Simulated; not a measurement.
## V_Cl (0) in a 48-atom cell of AcClO (P4/nmm)

Wanted: the geometry of V_Cl at charge 0 in AcClO (P4/nmm), and the states that it brings. We take a cell of 48 host atoms with 1 Cl taken out.

Main program and level: unnamed code; plane-wave PAW DFT, PBEsol and HSE06; relaxation and single points of a defect supercell.

This is a report of a sequence of runs, with most program output left out.

## Step 1: The starting structure

The cell holds 47 atoms: 16 Ac, 15 Cl and 16 O. Cell: a = 8.418 Å, b = 8.418 Å, c = 14.076 Å, α = 90.0°, β = 90.0°, γ = 90.0°. It derives from AcClO (space group P4/nmm). Nearest the centre at fractional (0.250, 0.500, 0.316): Ac14 at 3.18 Å, Ac1 at 3.26 Å, Ac13 at 3.26 Å, Ac24 at 3.26 Å, Ac36 at 3.26 Å, O22 at 3.34 Å, O12 at 3.34 Å, O23 at 3.34 Å.

Structure file:

```xyz
47
Lattice="8.4178 0.0000 0.0000 0.0000 8.4178 0.0000 0.0000 0.0000 14.0759" Properties=species:S:1:pos:R:3 pbc="T T T"
Ac    0.0000    2.1044    5.7742
Ac    2.1044    0.0000    1.2638
Cl    2.1044    0.0000    4.4442
Cl    0.0000    2.1044    2.5938
O     0.0000    0.0000    0.0000
O     2.1044    2.1044    0.0000
Ac    0.0000    2.1044   12.8121
Ac    2.1044    0.0000    8.3017
Cl    2.1044    0.0000   11.4822
Cl    0.0000    2.1044    9.6317
O     0.0000    0.0000    7.0380
O     2.1044    2.1044    7.0380
Ac    0.0000    6.3133    5.7742
Ac    2.1044    4.2089    1.2638
Cl    0.0000    6.3133    2.5938
O     0.0000    4.2089    0.0000
O     2.1044    6.3133    0.0000
Ac    0.0000    6.3133   12.8121
Ac    2.1044    4.2089    8.3017
Cl    2.1044    4.2089   11.4822
Cl    0.0000    6.3133    9.6317
O     0.0000    4.2089    7.0380
O     2.1044    6.3133    7.0380
Ac    4.2089    2.1044    5.7742
Ac    6.3133    0.0000    1.2638
Cl    6.3133    0.0000    4.4442
Cl    4.2089    2.1044    2.5938
O     4.2089    0.0000    0.0000
O     6.3133    2.1044    0.0000
Ac    4.2089    2.1044   12.8121
Ac    6.3133    0.0000    8.3017
Cl    6.3133    0.0000   11.4822
Cl    4.2089    2.1044    9.6317
O     4.2089    0.0000    7.0380
O     6.3133    2.1044    7.0380
Ac    4.2089    6.3133    5.7742
Ac    6.3133    4.2089    1.2638
Cl    6.3133    4.2089    4.4442
Cl    4.2089    6.3133    2.5938
O     4.2089    4.2089    0.0000
O     6.3133    6.3133    0.0000
Ac    4.2089    6.3133   12.8121
Ac    6.3133    4.2089    8.3017
Cl    6.3133    4.2089   11.4822
Cl    4.2089    6.3133    9.6317
O     4.2089    4.2089    7.0380
O     6.3133    6.3133    7.0380
```

Known beforehand: the electronic dielectric constant, (4.22, 4.22, 4.09), and the static one, (15.22, 15.22, 10.58), from a response run on this crystal (DFPT, PBEsol) at that run's own cell.

The cell's shortest repeat is 8.4 Å.

Spin is on, and the cell's moment is fixed at 1 μB.

## Step 2: Relaxing the atoms, PBEsol

Random displacements of about 0.05 Å break the site symmetry at the start, so that the relaxation can reach a distorted minimum if there is one. Forces are taken at one point at (¼, ¼, ¼). The electron count is odd, so at least one spin is unpaired; this run locks the moment at 1 μB.

File q0_M1.relax/input.yaml:

```yaml
crystal:
  lattice:
    - [4.20889852, 0.0, 0.0]
    - [0.0, 4.20889852, 0.0]
    - [0.0, 0.0, 7.03795424]
  atoms:
    - { symbol: Ac, position: [0.0, 0.5, 0.820434] }
    - { symbol: Ac, position: [0.5, 0.0, 0.179566] }
    - { symbol: Cl, position: [0.5, 0.0, 0.631462] }
    - { symbol: Cl, position: [0.0, 0.5, 0.368538] }
    - { symbol: O, position: [0.0, 0.0, 0.0] }
    - { symbol: O, position: [0.5, 0.5, 0.0] }
  supercell: [2, 2, 2]
  defects: [{ vacancy: 14 }]
basis:
  ecutwfc: 420
  xc_grid: 2
hamiltonian:
  xc: pbesol
  pseudopotentials:
    kind: paw
    paw: { Cl: "soft_1/Cl.paw", O: "soft_1/O.paw" }
    xc_functional: pbe
kpoints:
  mp_grid: { grid: [1, 1, 1], shift: [0.25, 0.25, 0.25] }
magnetization:
  spin_polarized: true
  initial_magnetization: 1
  spin_locking: { lock_magnetization: hard }
scf:
  occupations: { method: fixed }
  max_iter: 80
output:
  forces: true
  charged_corrections:
    epsilon: [4.22, 4.22, 4.09]
    static_epsilon: [15.22, 15.22, 10.58]
    defect_position: [0.25, 0.5, 0.315731]
relax:
  f_tol: 0.02
  max_steps: 60
  random_displacement: { amplitude: 0.05, seed: 9571 }
checkpoint:
  write: "../q0_M1.relax.run"
  compress: false
  write_wavefunctions: true
  write_every: 100000
```

The run is started by

```bash
> dft run input.yaml --threads 4 --pin off --max-ram 17899MiB --backend cpu --events-out ev --progress --plain --runs-dir out
```

Elapsed: 3.7 min, on 4 threads of Arm Neoverse V1, shared host; peak memory 4.2 GiB; 15 min of CPU time.

Step by step:

```csv
step,energy less that of the first step (eV),largest force component (eV/Å)
1,0.0000,0.9067
2,1.1749,2.2852
3,-0.4691,0.0750
4,-0.4744,0.0237
5,-0.4747,0.0037
```

Relaxation step 2 was tried and not accepted.

The atoms that moved most (Å, from the sites as typed, ahead of the random displacement, the mean shift of all atoms taken out):

```csv
atom,dx,dy,dz,length
Cl27,-0.023,0.023,0.018,0.037
Cl15,0.023,-0.023,0.018,0.037
Cl39,-0.025,-0.025,0.011,0.036
Cl4,0.023,0.023,0.011,0.034
Ac14,0.000,0.000,0.018,0.018
Ac19,0.000,0.000,-0.016,0.016
Cl26,0.000,0.000,-0.016,0.016
O22,0.001,0.000,-0.014,0.014
```

The largest force component ends at 0.0037 eV/Å, within the tolerance of 0.02 eV/Å. The energy fell by 0.47 eV, counted from the randomly displaced start.

The atoms nearest to the centre after the run:

```csv
atom,distance (Å)
Ac14,3.163
Ac13,3.248
Ac36,3.256
Ac24,3.257
Ac1,3.262
O23,3.325
O22,3.328
O46,3.330
O12,3.332
```

## Step 3: Single point

This run also reports how far each state near the gap is spread, and the spin density at the nuclei.

File q0_M1.semi/input.yaml:

```yaml
crystal:
  checkpoint: "../q0_M1.relax.run"
  host: checkpoint
basis:
  ecutwfc: 420
  xc_grid: 2
hamiltonian:
  xc: pbesol
  pseudopotentials:
    kind: paw
    paw: { Cl: "soft_1/Cl.paw", O: "soft_1/O.paw" }
    xc_functional: pbe
kpoints:
  mp_grid: { grid: [1, 1, 1], shift: [0.25, 0.25, 0.25] }
magnetization:
  spin_polarized: true
  initial_magnetization: 1
  spin_locking: { lock_magnetization: hard }
scf:
  occupations: { method: fixed }
  max_iter: 80
output:
  forces: true
  charged_corrections:
    epsilon: [4.22, 4.22, 4.09]
    static_epsilon: [15.22, 15.22, 10.58]
    defect_position: [0.25, 0.5, 0.315731]
  eigenvalues: true
  eigenstates: { localisation: true }
  populations: true
  efg: {}
  write_density: true
  write_potential: true
  volumetric_format: npy
checkpoint:
  read: "../q0_M1.relax.run"
  write: "../q0_M1.semi.run"
  compress: false
  write_wavefunctions: false
  write_every: 100000
```

It took 77 s on 4 threads; peak memory 3.9 GiB; 4.9 min of CPU time.

States next to the filling edge at the first k-point, on the run's own zero (eigenstates.tsv). The participation number counts the atoms that a state is spread over, of 47; bands count from 0.

```csv
spin,band,energy (eV),occupation,participation,largest share on,share
down,262,9.007,1.00,23.4,O34,0.06
down,263,9.011,1.00,21.4,O12,0.08
down,264,9.076,1.00,21.7,O23,0.07
down,265,9.117,1.00,17.5,O17,0.08
down,266,9.124,1.00,18.4,O6,0.08
down,267,9.143,1.00,13.6,O23,0.10
down,268,13.556,0.00,15.4,Ac14,0.11
down,269,14.011,0.00,40.5,Ac18,0.03
down,270,14.390,0.00,40.5,Ac1,0.04
down,271,14.770,0.00,25.1,Cl4,0.07
down,272,14.877,0.00,31.0,Ac14,0.07
up,263,9.007,1.00,21.4,O6,0.08
up,264,9.071,1.00,20.3,O23,0.08
up,265,9.114,1.00,20.1,O17,0.07
up,266,9.121,1.00,16.3,O6,0.09
up,267,9.135,1.00,15.8,O11,0.09
up,268,12.589,1.00,14.5,Ac14,0.11
up,269,13.973,0.00,40.2,Ac36,0.03
up,270,14.331,0.00,39.6,Ac13,0.04
up,271,14.485,0.00,17.2,Ac1,0.11
up,272,14.720,0.00,26.0,Ac13,0.07
up,273,14.810,0.00,26.1,Ac14,0.12
```

Under PBEsol at one point at (¼, ¼, ¼), the highest filled state is spin up, spread over 15 of 47 atoms, and the lowest empty one, 0.97 eV above it, is spin down, spread over 15 of 47 atoms.

Valence electrons by atom (Löwdin), nearest atoms first, with the excess over far atoms of the same element, which can also hold differences between inequivalent host sites (the log counts sites from 0):

```csv
atom,distance from the centre (Å),electrons,excess
Ac14,3.16,20.477,0.015
Ac13,3.25,20.479,0.018
Ac36,3.26,20.482,0.021
Ac24,3.26,20.479,0.018
Ac1,3.26,20.482,0.021
O23,3.33,6.387,-0.004
O22,3.33,6.387,-0.004
O46,3.33,6.387,-0.004
```

The largest moments in the atoms' spheres: Ac13 0.01, Ac24 0.01, Ac1 0.01, Ac36 0.01, Ac14 0.01, Cl4 0.01 μB.

Contact couplings A = (2/3) μ0 ge μB gN μN ρs / (2S h), for each element's most abundant magnetic isotope:

```csv
atom,isotope,distance from the centre (Å),contact spin density (e/Å³),A (MHz)
Ac13,227Ac,3.25,3.21,277.9
Ac24,227Ac,3.26,3.21,277.9
Ac36,227Ac,3.26,3.08,266.5
Ac1,227Ac,3.26,3.08,266.3
Ac14,227Ac,3.16,2.68,232.2
Ac8,227Ac,5.70,0.992,85.9
Ac43,227Ac,5.70,0.992,85.9
Ac25,227Ac,6.74,0.879,76.1
Ac19,227Ac,3.84,0.476,41.2
Ac2,227Ac,5.27,0.169,14.6
```

Spin density in the ac plane at fractional y = 0.500, through the centre, with atoms of Ac and O and Cl within 0.45 Å of it.

Ten even steps from '_' (-0.02 × 1e-2 e/Å³) to '@' (3.55 × 1e-2 e/Å³), each cell a mean:
```
________________________________________________
________________________________________________
________________________________________________
________________________________________________
________________________________________________
________________________________________________
________________________________________________
________________________________________________
________________________________________________
________________________________________________
________________________________________________
..____________________......__________________..
....____..::::..______....______________________
____..::--======--::..__________________________
..::==**########**++--::..______________________
::==**%%@@@@@@@@%%##++--::____________________..
::==**##@@@@@@@@%%##++--..____________________..
..::==++##%%%%%%**++--::..______________________
__..::--++**##**==--....________________________
______..::====--::..____________________________
________________________________________________
____________..__________________________________
__________..::__________________________________
________..::::..________________________________
```
Columns run along a (8.4 Å), rows up along c (14.1 Å). Atoms in or near the plane, at fractional coordinates: Ac at (0.25, 0.09), O at (0.00, 0.00), Ac at (0.25, 0.59), Cl at (0.25, 0.82), O at (0.00, 0.50), Ac at (0.75, 0.09), Cl at (0.75, 0.32), O at (0.50, 0.00), Ac at (0.75, 0.59), Cl at (0.75, 0.82), O at (0.50, 0.50).

Valence density in the ac plane at fractional y = 0.500, through the centre, with atoms of Ac and O and Cl within 0.45 Å of it. It is the smooth field of the valence electrons, not physical close to the nuclei.

Ten steps, logarithmic in the rise over the least value, from '_' (0 e/Å³) to '@' (14 e/Å³), each cell a mean:
```
##**--::....__....::==**##**--::....__....::==**
--::::......::......::----::::......::......::--
......::::------::............::::------::......
....::--==++++++==::........::--==++++++==::....
....::--++++==++==::........::--++++==++==::....
......::--==++==--::..........::--==++==--::....
........::::::::................::::::::........
........::::--::::..............::::--::::......
....::--++**##**==::........::--++**##**==::....
::::--==##@@@@%%**--::....::::==##@@@@%%++--....
==----==**%%%%##++----====----==**%%%%##++----==
%%**==----====------++##%%**==----====------++##
##**--::..........::==**##**--::..........::==**
--::::..............::----::::..............::--
..............................::::------::......
............__..............::--==++++++==::....
............................::--++++==++==::....
............__................::--======--::....
............::..................::::--::........
........::::::::::..............::::::::::......
....::--++####**==::........::--++**##**==::....
::::--==##@@@@%%**--::....::::==##@@@@%%++--....
==----==**%%%%##++----====----==**%%%%##++----==
%%**==::--====--::--++##%%**==::--====--::--++##
```
Columns run along a (8.4 Å), rows up along c (14.1 Å). Atoms in or near the plane, at fractional coordinates: Ac at (0.25, 0.09), O at (0.00, 0.00), Ac at (0.25, 0.59), Cl at (0.25, 0.82), O at (0.00, 0.50), Ac at (0.75, 0.09), Cl at (0.75, 0.32), O at (0.50, 0.00), Ac at (0.75, 0.59), Cl at (0.75, 0.82), O at (0.50, 0.50).

Electrostatic potential energy in the ac plane at fractional y = 0.500, through the centre, with atoms of Ac and O and Cl within 0.45 Å of it. With pseudopotentials it is smooth inside the atoms' cores, unlike the true potential.

Ten even steps from '_' (-85 eV) to '@' (16 eV), each cell a mean:
```
**##@@@@@@@@@@@@@@@@%%****##@@@@@@@@@@@@@@@@%%**
@@@@@@@@@@@@@@@@@@@@@@@@@@@@@@@@@@@@@@@@@@@@@@@@
@@@@@@@@@@@@@@@@@@@@@@@@@@@@@@@@@@@@@@@@@@@@@@@@
@@@@@@@@##++++**%%@@@@@@@@@@@@@@##++++**%%@@@@@@
@@@@@@@@**++++++##@@@@@@@@@@@@@@**++++++##@@@@@@
@@@@@@@@%%####%%@@@@@@@@@@@@@@@@%%####%%@@@@@@@@
@@@@@@@@@@@@@@@@@@@@@@@@@@@@@@@@@@@@@@@@@@@@@@@@
@@@@@@@@@@%%%%%%@@@@@@@@@@@@@@@@@@%%%%%%@@@@@@@@
@@@@@@%%**::::==##%%@@@@@@@@@@%%**::..--##%%@@@@
@@@@%%##__==%%__--%%@@@@@@@@%%##__==%%__==%%@@@@
%%@@@@##--__::..++%%@@@@%%@@@@##--......**%%@@@@
++**@@@@%%######%%@@%%++++**@@@@%%######%%@@%%++
**##@@@@@@@@@@@@@@@@%%****##@@@@@@@@@@@@@@@@%%**
@@@@@@@@@@@@@@@@@@@@@@@@@@@@@@@@@@@@@@@@@@@@@@@@
@@@@@@@@@@@@@@@@@@@@@@@@@@@@@@@@@@@@@@@@@@@@@@@@
@@@@@@@@@@@@@@@@@@@@@@@@@@@@@@@@##**++**%%@@@@@@
@@@@@@@@@@@@@@@@@@@@@@@@@@@@@@@@**++++++##@@@@@@
@@@@@@@@@@@@@@@@@@@@@@@@@@@@@@@@%%####%%@@@@@@@@
@@@@@@@@@@@@@@@@@@@@@@@@@@@@@@@@@@@@@@@@@@@@@@@@
@@@@@@@@%%%%%%%%@@@@@@@@@@@@@@@@@@%%%%%%@@@@@@@@
@@@@@@%%++::..--##%%@@@@@@@@@@%%++::::--##%%@@@@
@@@@%%**__==%%__--%%@@@@@@@@%%**__==%%__--%%@@@@
%%@@@@##==......**%%@@@@%%@@@@##--__....**%%@@@@
++**@@@@%%####%%%%@@%%++++**@@@@%%####%%%%@@%%++
```
Columns run along a (8.4 Å; values clipped at the 3rd and 97th percentile), rows up along c (14.1 Å). Atoms in or near the plane, at fractional coordinates: Ac at (0.25, 0.09), O at (0.00, 0.00), Ac at (0.25, 0.59), Cl at (0.25, 0.82), O at (0.00, 0.50), Ac at (0.75, 0.09), Cl at (0.75, 0.32), O at (0.50, 0.00), Ac at (0.75, 0.59), Cl at (0.75, 0.82), O at (0.50, 0.50).

(Part 1 of 2 ends here.)

[Logs are printed without paths, hosts, clocks, repeated set-up lines and the standing remarks that a program may print on its own settings, such as how far it seeks lower states.]

[Hosts, paths, dates, database ids (printed as entryN), source tags and the programs' standing remarks are cut or masked in the printed files.]

[A defect's name tells the site on which it was built; relaxed atoms can leave that site.]

[For some hosts the program warned that the k-mesh of the response run may be too coarse for force constants and the static dielectric constant; such warnings are not shown here.]
